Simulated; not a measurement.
**The (100) face of rock-salt YN (8-atom slab): surface electronic structure**

How far below the vacuum do the levels of the (100) face of rock-salt YN (8-atom slab) lie, and where along the normal do they sit?

Method: DFT, PBE, plane-wave PAW, default files, scalar-relativistic, in the first sound run; inputs show where later runs differ.

Most raw output is cut from this account.

### Step 1. The structure

It takes space group Fm-3m (No. 225, cubic). Conventional cell: a = 4.877 Å, b = 4.877 Å, c = 4.877 Å, α = 90.00°, β = 90.00°, γ = 90.00°. Nearest to Y lie 6 N at 2.44 Å. N has 6 Y at 2.44 Å nearest. Farther neighbours and most contacts between anions are not listed.

As a file:

```cif
data_structure
_symmetry_space_group_name_H-M 'Fm-3m'
_symmetry_Int_Tables_number 225
_cell_length_a 4.8770
_cell_length_b 4.8770
_cell_length_c 4.8770
_cell_angle_alpha 90.000
_cell_angle_beta 90.000
_cell_angle_gamma 90.000
_cell_volume 116.00
loop_
_atom_site_label
_atom_site_type_symbol
_atom_site_symmetry_multiplicity
_atom_site_Wyckoff_symbol
_atom_site_fract_x
_atom_site_fract_y
_atom_site_fract_z
_atom_site_occupancy
Y1 Y 4 a 0.00000 0.00000 0.00000 1
N1 N 4 b 0.50000 0.00000 0.00000 1
```

### Step 2. The crystal that the slab is cut from

The crystal itself, as given and without relaxation, is the reference for what the surface changes.

input.yaml

```yaml
crystal:
  lattice:
    - [0.0, 2.4385, 2.4385]
    - [2.4385, 0.0, 2.4385]
    - [2.4385, 2.4385, 0.0]
  atoms:
    - { symbol: "Y", position: [0.0, 0.0, 0.0] }
    - { symbol: "N", position: [0.5, 0.5, 0.5] }
kpoints:
  mp_grid: { grid: [10, 10, 10] }
scf:
  occupations: { method: fermi_dirac, width: 0.02 }
  n_extra_bands: 12
hamiltonian:
  xc: pbe
  pseudopotentials: { kind: paw }
output:
  forces: true
  stress: true
  efg: { contact_densities: true }
  dos:
    projected: true
    de: 0.05
    e_range: [-30, 12]
    nscf_kmesh: { grid: [14, 14, 14] }
```

Started as:

```bash
$ dft run input.yaml --threads 4 --pin off --max-ram 8192MiB --backend cpu --events-out ev --progress --plain --runs-dir out
```

Elapsed: 1.4 s, on 4 threads of Arm Neoverse V2, shared host; peak memory 0.34 GiB.

Numbers from this step:

```yaml
free_energy: -4236.0758 eV
fermi_energy: 12.16 eV
symmetry_operations: 48
pressure: 2.943 GPa
gap_on_the_k_mesh: 0.1790 eV
zero_of_energy: valence-band maximum
share_of_occupied_states_in_no_projected_shell: 0.0034 of the occupied states in the window
```

The DOS has structure finer than the step of the table below, so its rows give means over 2 eV, whole bins alone (the curve runs from -23.0 to 12.1 eV). Peaks (eV: height): total -21.2: 8.06, -20.5: 11.2, -1.5: 4.88, 7.4: 3.22; N 2p -1.5: 3.46; Y 4d -1.5: 1.17, 6.1: 1.81, 7.4: 2.28, 7.8: 2.25; N 2s -11.7: 1.79, 7.4: 0.337; Y 5s -12.0: 0.174, -2.7: 0.156, 7.4: 0.191, 10.5: 0.355.

* holds the states left over by the projection beside any projected weight of its own. DOS against E, zero at the valence-band maximum; means over each step; values in states/eV/cell:

| E (eV) | total | N 2p | Y 4d | N 2s | Y 5s | Y 5p* | Y 4p |
| --- | --- | --- | --- | --- | --- | --- | --- |
| -22 | 0.936 | 0.0180 | 0.0212 | 0.0245 | 0.0172 | 0 | 0.855 |
| -20 | 2.06 | 0.0268 | 0.0172 | 0.00386 | 0.00547 | 0 | 2.01 |
| -18 | 0 | 0 | 0 | 0 | 0 | 0 | 0 |
| -16 | 0 | 0 | 0 | 0 | 0 | 0 | 0 |
| -14 | 0 | 0 | 0 | 0 | 1.2e-6 | 0 | 0 |
| -12 | 1.000 | 7.7e-4 | 0.153 | 0.713 | 0.0744 | 0.0581 | 0 |
| -10 | 0 | 0 | 0 | 0 | 0 | 0 | 0 |
| -8 | 0 | 0 | 0 | 0 | 0 | 0 | 0 |
| -6 | 0 | 0 | 0 | 0 | 0 | 0 | 0 |
| -4 | 0.336 | 0.187 | 0.105 | 0.00292 | 0.0371 | 0.00467 | 0 |
| -2 | 2.30 | 1.58 | 0.577 | 0.0148 | 0.0607 | 0.0691 | 0 |
| 0 | 0.392 | 0.296 | 0.0832 | 0.00102 | 7.4e-4 | 0.0116 | 0 |
| 2 | 0.383 | 0.0685 | 0.303 | 0.00183 | 0.00248 | 0.00722 | 0 |
| 4 | 0.848 | 0.128 | 0.658 | 0.0136 | 0.0247 | 0.0242 | 0 |
| 6 | 1.84 | 0.220 | 1.40 | 0.0796 | 0.0962 | 0.0446 | 0 |
| 8 | 1.63 | 0.170 | 1.12 | 0.123 | 0.100 | 0.108 | 0 |
| 10 | 0.959 | 0.193 | 0.442 | 0.00609 | 0.142 | 0.175 | 0 |

Simulated valence spectra by photon energy, shown to 13 eV, since a deeper line would dwarf them at some energies; the 100 % can be that line's tail at the edge; this run's widths, added to any smearing of the DOS itself: Gaussian 0.3 eV, Lorentzian 0.2 eV plus 0.08 an eV of depth. The intensity by binding energy, zero at the valence-band maximum; values in % of the maximum within 13 eV:

| binding energy (eV) | 21.2 eV | 60 eV | 1486.7 eV | 5414.7 eV |
| --- | --- | --- | --- | --- |
| -1.0 | 1.47 | 1.60 | 2.90 | 3.38 |
| -0.5 | 2.41 | 2.62 | 3.67 | 3.87 |
| 0.0 | 6.04 | 6.82 | 5.91 | 5.05 |
| 0.5 | 25.0 | 28.5 | 17.5 | 10.6 |
| 1.0 | 53.9 | 56.6 | 41.9 | 22.5 |
| 1.5 | 94.2 | 94.7 | 77.8 | 40.8 |
| 2.0 | 78.2 | 76.5 | 69.2 | 39.5 |
| 2.5 | 40.1 | 39.7 | 39.6 | 30.8 |
| 3.0 | 32.7 | 31.0 | 36.1 | 30.7 |
| 3.5 | 18.9 | 17.0 | 23.5 | 20.5 |
| 4.0 | 7.44 | 6.70 | 11.3 | 11.0 |
| 4.5 | 2.82 | 2.81 | 6.28 | 7.27 |
| 5.0 | 1.57 | 1.73 | 5.21 | 6.65 |
| 5.5 | 1.04 | 1.29 | 4.99 | 6.69 |
| 6.0 | 0.757 | 1.06 | 5.07 | 6.99 |
| 6.5 | 0.578 | 0.950 | 5.34 | 7.45 |
| 7.0 | 0.457 | 0.906 | 5.76 | 8.06 |
| 7.5 | 0.372 | 0.919 | 6.34 | 8.84 |
| 8.0 | 0.309 | 0.988 | 7.14 | 9.84 |
| 8.5 | 0.260 | 1.13 | 8.24 | 11.1 |
| 9.0 | 0.223 | 1.39 | 9.85 | 13.0 |
| 9.5 | 0.193 | 1.84 | 12.4 | 15.7 |
| 10.0 | 0.169 | 2.73 | 16.8 | 20.2 |
| 10.5 | 0.149 | 4.70 | 26.1 | 29.3 |
| 11.0 | - | 9.62 | 48.3 | 50.6 |
| 11.5 | - | 18.0 | 86.7 | 86.9 |
| 12.0 | - | 19.7 | 96.7 | 97.3 |
| 12.5 | - | 12.2 | 64.4 | 68.7 |

The spectra weight each projected shell by its atomic cross section (Dirac–Hartree–Slater) and angular factor, for unpolarised light with the analyser at 54.7° from the beam. Broadening, on top of any smearing of the DOS itself: a Gaussian of 0.3 eV and a Lorentzian of 0.2 eV plus 0.08 times the binding energy (full widths), Fermi edge at 300 K. Curves are cut 10 eV under the photon energy, above any shell that the free atom's threshold puts out of reach, or at the lower edge of the window: 10.7 eV at 21.2 eV, 23.1 eV at 60 eV, 23.1 eV at 1486.7 eV and 23.1 eV at 5414.7 eV. Dipole terms alone, which is rough above 3 keV; no background, satellites or final-state effects.

How the area divides among the shells (%):

| shell | 21.2 eV | 60 eV | 1486.7 eV | 5414.7 eV |
| --- | --- | --- | --- | --- |
| Y 4p | 0.0 | 22.1 | 86.2 | 93.0 |
| Y 4d | 32.9 | 1.8 | 5.6 | 1.6 |
| N 2s | 0.0 | 15.0 | 6.5 | 3.9 |
| N 2p | 66.9 | 60.9 | 0.9 | 0.1 |

### Step 3. Relaxing the atoms

System of this step: YN. The cell holds 8 atoms: 4 Y and 4 N. Its edges and angles: a = 3.449 Å, b = 4.877 Å, c = 21.316 Å, α = 90.0°, β = 90.0°, γ = 135.0°. It derives from YN. How the cell was made: stoichiometric; both faces alike. Regions: L1, 2 atoms (1 Y and 1 N); L2, 2 atoms (1 N and 1 Y); L3, 2 atoms (1 N and 1 Y); rest, 2 atoms (1 N and 1 Y). Vacuum lies along c.

The cut or typed positions aren't at rest, and spectra shift with geometry, so the relaxation comes first. 4 atoms are held to stand for the bulk.

input.yaml

```yaml
crystal:
  lattice:
    - [3.4485597718, 0.0, 0.0]
    - [-3.4485597718, 3.4485597718, 0.0]
    - [0.0, 0.0, 21.3155]
  atoms:
    - { symbol: "Y", position: [1.0, 1.0, 0.671600479] }
    - { symbol: "N", position: [1.0, 0.5, 0.671600479] }
    - { symbol: "N", position: [1.0, 1.0, 0.55720016] }
    - { symbol: "Y", position: [1.0, 0.5, 0.55720016] }
    - { symbol: "N", position: [1.0, 0.5, 0.44279984] }
    - { symbol: "Y", position: [1.0, 1.0, 0.44279984] }
    - { symbol: "N", position: [1.0, 1.0, 0.328399521] }
    - { symbol: "Y", position: [1.0, 0.5, 0.328399521] }
kpoints:
  mp_grid: { grid: [8, 8, 1] }
scf:
  occupations: { method: fermi_dirac, width: 0.02 }
  n_extra_bands: 8
hamiltonian:
  xc: pbe
  pseudopotentials: { kind: paw }
output:
  forces: true
  write_potential: true
  volumetric_format: []
relax:
  f_tol: 0.03
  max_steps: 45
  constraints: [{ sites: [2, 3, 4, 5] }]
```

Run time: 7 s. Hardware: 4 threads; peak memory 0.66 GiB; 27 s of CPU time.

Step by step:

| step | energy less that of the first step (eV) | largest force component (eV/Å) |
| --- | --- | --- |
| 1 | 0.0000 | 0.4604 |
| 2 | -0.0163 | 0.4859 |
| 3 | -0.0390 | 0.1063 |
| 4 | -0.0401 | 0.0028 |

The run keeps the 16 symmetry operations that it works with, so distortions that break them were not tested.

The atoms that moved most (Å):

| atom | dx | dy | dz | length |
| --- | --- | --- | --- | --- |
| N2 | 0.000 | 0.000 | -0.083 | 0.083 |
| N7 | 0.000 | 0.000 | 0.083 | 0.083 |
| Y1 | 0.000 | 0.000 | -0.046 | 0.046 |
| Y8 | 0.000 | 0.000 | 0.046 | 0.046 |

Numbers from this step:

```
free energy                                                         : -16942.8619 eV
Fermi energy                                                        : 4.038 eV
symmetry operations                                                 : 16
gap on the k-mesh                                                   : 0.2895 eV
ionisation potential, upper face                                    : 3.153 eV
upper vacuum level less the lowest empty level (Kohn–Sham affinity) : 2.863 eV
ionisation potential, lower face                                    : 3.153 eV
```

The relaxation ends 5.0 meV an atom lower, with a largest force component of 0.0028 eV/Å on the free atoms.

(Part 1 of 3 ends here.)

[Logs are printed without paths, hosts, clocks, repeated set-up lines and the standing remarks that a program may print on its own settings, such as how far it seeks lower states.]

[Hosts, paths, dates, database ids (printed as entryN), source tags and the programs' standing remarks are cut or masked in the printed files.]

[Maps of the electrostatic potential energy from the program leave out the sawtooth potential of an applied field or a dipole correction, so their vacuum need not be flat; work functions include it.]
